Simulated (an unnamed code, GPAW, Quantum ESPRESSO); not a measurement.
# Monolayer T-HfS2: surface electronic structure, part 3 of 8

Aim: the bands that angle-resolved photoemission would see on monolayer T-HfS2, and the vacuum level.

unnamed code, Quantum ESPRESSO 7.5 and GPAW 26.7.0; DFT, PBE, plane-wave PAW, default files, scalar-relativistic (the session's first sound run).

So far, gap on the k-mesh (eV): step 2 (the crystal that the slab is cut from) 1.19.

### 4. Bands by layer (continued)

How the area divides among the shells (%):

```
shell  21.2 eV  60 eV  1486.7 eV  5414.7 eV  5950 eV
 S 3s      0.0   19.2        3.7       15.4     17.1
 S 3p     59.7   39.4        2.2        2.5      2.5
Hf 6s      0.0    0.1        0.1        1.3      1.5
Hf 5d     40.0   11.7        2.5        9.7     10.4
Hf 4f      0.0   29.5       91.5       70.9     68.3
```

Regions along c: top from 10.0 to 14.4 Å, middle from 8.3 to 9.5 Å.

States with weight above 0.08 nearest the zero at K of the zone, within the window kept, -4.7 to 5.3 eV (levels that the program groups as degenerate share a row):

```
E (eV)  weight, total  weight, top  weight, middle
 -3.71           1.00         0.32            0.12
 -3.41           2.00         0.56            0.38
 -1.84           2.00         0.56            0.53
 -1.76           1.00         0.39            0.05
  2.79           1.00         0.10            0.53
  3.64           2.00         0.26            1.09
```

States with weight above 0.08 nearest the zero at Γ of the zone, within the window kept, -4.7 to 5.3 eV (levels that the program groups as degenerate share a row):

```
E (eV)  weight, total  weight, top  weight, middle
 -4.04           1.00         0.26            0.36
 -2.62           2.00         0.42            0.64
 -0.85           1.00         0.29            0.16
  0.00           2.00         0.75            0.10
  2.07           2.00         0.18            1.03
  2.82           1.00         0.24            0.21
  5.32           1.00         0.37            0.09
```

States with weight above 0.08 nearest the zero at M of the zone, within the window kept, -4.7 to 5.3 eV (levels that the program groups as degenerate share a row):

```
E (eV)  weight, total  weight, top  weight, middle
 -4.72           1.00         0.27            0.21
 -3.00           1.00         0.34            0.14
 -2.40           1.00         0.27            0.17
 -2.26           1.00         0.27            0.28
 -1.26           1.00         0.31            0.19
 -1.05           1.00         0.34            0.10
  1.29           1.00         0.21            0.31
  4.12           1.00         0.02            0.80
  4.17           1.00         0.04            0.68
```

The largest force component on a free atom is 0.084 eV/Å. The relaxation held a dispersion term that this run leaves out, so the two needn't agree; the term doesn't enter the levels.

### 5. With spin–orbit coupling

This step: DFT, PBE, plane-wave PAW, default files, with spin-orbit coupling (unnamed code).

Spin–orbit coupling splits and shifts levels of heavy atoms, so the bands are solved again with spinors.

Input file input.yaml:

```yaml
crystal:
  lattice:
    - [3.6396641799, 0.0, 0.0]
    - [-1.81983209, 3.1520416411, 0.0]
    - [0.0, 0.0, 17.8588062143]
  atoms:
    - { symbol: S, position: [0.3333333333, 0.6666666667, 0.5808966351] }
    - { symbol: Hf, position: [0.0, 0.0, 0.5] }
    - { symbol: S, position: [0.6666666667, 0.3333333333, 0.4191033649] }
kpoints:
  mp_grid: { grid: [12, 12, 1] }
  band_path:
    path:
      - [0.3333333333333, 0.3333333333333, 0.0]
      - [0.0, 0.0, 0.0]
      - [0.5, 0.0, 0.0]
      - [0.3333333333333, 0.3333333333333, 0.0]
    npoints: 20
scf:
  occupations: { method: fermi_dirac, width: 0.02 }
  n_extra_bands: 16
hamiltonian:
  xc: pbe
  pseudopotentials: { kind: paw_fr }
output:
  forces: true
  write_potential: true
  volumetric_format: []
  fatbands: true
magnetization:
  noncollinear: true
  spin_orbit: true
```

On the command line:

```bash
> dft run input.yaml --threads 4 --pin off --max-ram 12288MiB --backend cpu --events-out ev --progress --plain --runs-dir out
```

Numbers of over 12 decimals in the logs are rounded to 6 here.

Output:

```text
[...]
non-collinear run that drives no moment, with spin-orbit: no starting moment large enough to seed its density (crystal.atoms[].spin), no starting occupations that ask for one, no magnetisation constraint and no magnetic field, so the semilocal B_xc is pinned to zero
Crystal: 3 atoms, lattice volume = 204.883 Å³
Basis set: ecut = 420 eV, 3923 PW (Γ), exchange–correlation on 50×50×240 points (8 copies of the dense FFT grid, shifted against one another)
Bands: 54, of which v1, the nominal top of the filled ones, is band 38 counted from 1 (37 counted from 0)
Symmetry: 12 space group operations + 12 with time reversal
[...]
k-points: 19 of 144
Projection manifold: j_resolved (fully-relativistic pseudo-atomic orbitals)
[...]
SCF iter   1: F=—  HF=-17549.747932 eV  |F-HF|=—  |Δ(HF+E_count)|=         —  Δρ=3.07e-2  dr2=3.11e0  dr2_m=0.00e0 (ungated)  ethr=3.10e-3  |M|=0.00e0 ∫|m|=0.00e0 μB  |m|>n=0.0e0 m-floor=0.0e0 τ_xc=0.0e0  β_m=0.30  ⟨swp⟩=7.9  Hψ=2837  notcnv=0  defer=70
[...]
spin=Noncollinear: Resta preconditioning applied to the charge; magnetization (m_x, m_y, m_z) channels mix plain (no charge-response kernel on spin).
SCF iter   2: F=—  HF=-17549.022362 eV  |F-HF|=—  |Δ(HF+E_count)|=   7.26e-1  Δρ=1.69e-2  dr2=7.53e-1  dr2_m=0.00e0 (ungated)  ethr=3.10e-3  |M|=0.00e0 ∫|m|=0.00e0 μB  |m|>n=0.0e0 m-floor=0.0e0 τ_xc=0.0e0  β_m=0.43  ⟨swp⟩=2.7  Hψ=803  notcnv=0  defer=192
[...]
SCF iter   9: F=-17548.841243 eV  HF=-17548.841243 eV  |F-HF|=9.57e-10  |Δ(HF+E_count)|=   9.94e-8  Δρ=1.36e-6  dr2=3.71e-9  dr2_m=0.00e0 (ungated)  ethr=2.63e-10  |M|=0.00e0 ∫|m|=0.00e0 μB  |m|>n=0.0e0 m-floor=0.0e0 τ_xc=0.0e0  ⟨swp⟩=22.6  Hψ=4794  notcnv=0
SCF 1 converged in 9 iterations: F = -17548.841243 eV  dr2 = 3.71e-9
[...]
SCF converged after 9 iterations
Magnetization: |M| = 0.0000 μB,  M = (+0.0000, +0.0000, +0.0000) μB
Absolute magnetization: 0.0000 μB (∫|m|)
  site 0: m = (+0.0000, +0.0000, +0.0000) μB, |m| = 0.0000 μB  (R = 1.05 Å)
  site 1: m = (+0.0000, +0.0000, +0.0000) μB, |m| = 0.0000 μB  (R = 1.05 Å)
  site 2: m = (+0.0000, +0.0000, +0.0000) μB, |m| = 0.0000 μB  (R = 1.05 Å)
Free energy (F): -17548.841243 eV
[...]
Internal energy: -17548.841243 eV  (E = F + TS)
E sigma→0 (E₀):  -17548.841243 eV
Fermi energy:    -0.712974 eV
[...]
--- Forces (eV/Å), atoms counted from 1 ---
  atom   1  S     -0.00000000     0.00000000     0.07140128
  atom   2  Hf    -0.00000000     0.00000000     0.00000000
  atom   3  S      0.00000000    -0.00000000    -0.07140128
  max |Σ_I F_I| component: 4.63e-18 eV/Å
--- Band table (eV; the first three rows and the last of 19) ---
  k-point 0: bands = [... 34 lower, -1.4472, -1.4472, -1.3122, -1.3122, 0.6654, 0.6654, 0.6995, 0.6995, ... 12 higher]
  k-point 1: bands = [... 34 lower, -1.8770, -1.8770, -1.5648, -1.5648, 0.7115, 0.7115, 0.9318, 0.9318, ... 12 higher]
  k-point 2: bands = [... 34 lower, -1.9832, -1.9832, -1.8160, -1.8160, 0.5672, 0.5672, 1.4402, 1.4402, ... 12 higher]
  k-point 18: bands = [... 34 lower, -3.2103, -3.2103, -3.1131, -3.1131, 1.4059, 1.4059, 2.1480, 2.1480, ... 12 higher]
```

The job ended after 32 s (4 threads of Intel Xeon Platinum 8488C (Sapphire Rapids), shared host; peak memory 1.3 GiB).

This step gave:

- free energy: -17548.8412 eV
- Fermi energy: -0.7130 eV
- gap on the k-mesh: 1.224 eV
- gap on the path: 1.224 eV
- least direct gap on the path: 1.978 eV
- valence top on path: 0 eV
- ionisation potential, upper face: 6.316 eV
- upper vacuum level less the lowest empty level (Kohn–Sham affinity): 5.091 eV
- ionisation potential, lower face: 6.316 eV

The electronic bands at the labelled points (eV, zero at the valence-band maximum; v1 is the highest filled band, c1 the lowest empty one):

```
  point     v4     v3     v2     v1    c1    c2    c3    c4
      K  -1.90  -1.90  -1.80  -1.80  2.72  2.72  3.46  3.46
halfway  -1.61  -1.61  -0.62  -0.62  2.34  2.34  2.62  2.62
      Γ  -0.14  -0.14   0.00   0.00  1.98  1.98  2.01  2.01
halfway  -0.97  -0.97  -0.57  -0.57  1.62  1.62  3.25  3.25
      M  -1.38  -1.38  -1.07  -1.07  1.22  1.22  3.95  3.95
halfway  -1.94  -1.94  -1.41  -1.41  2.05  2.05  3.71  3.71
      K  -1.90  -1.90  -1.80  -1.80  2.72  2.72  3.46  3.46
```

The two runs compared:

```
                                                                quantity  this run  base run  difference
                                   ionisation potential, upper face (eV)    6.3157    6.3841     -0.0684
upper vacuum level less the lowest empty level (Kohn–Sham affinity) (eV)    5.0913    5.0965    -0.00520
                                                  gap on the k-mesh (eV)    1.2244    1.2876     -0.0632
```

One result that differs is the gap on the k-mesh, 1.22 eV against 1.29 eV.

(Continued in part 4 of 8.)

[Logs are printed without paths, hosts, clocks, repeated set-up lines and the standing remarks that a program may print on its own settings, such as how far it seeks lower states.]

[Hosts, paths, dates, database ids (printed as entryN), source tags and the programs' standing remarks are cut or masked in the printed files.]

[Maps of the electrostatic potential energy from the unnamed code leave out the sawtooth potential of an applied field or a dipole correction, so their vacuum need not be flat; work functions include it.]
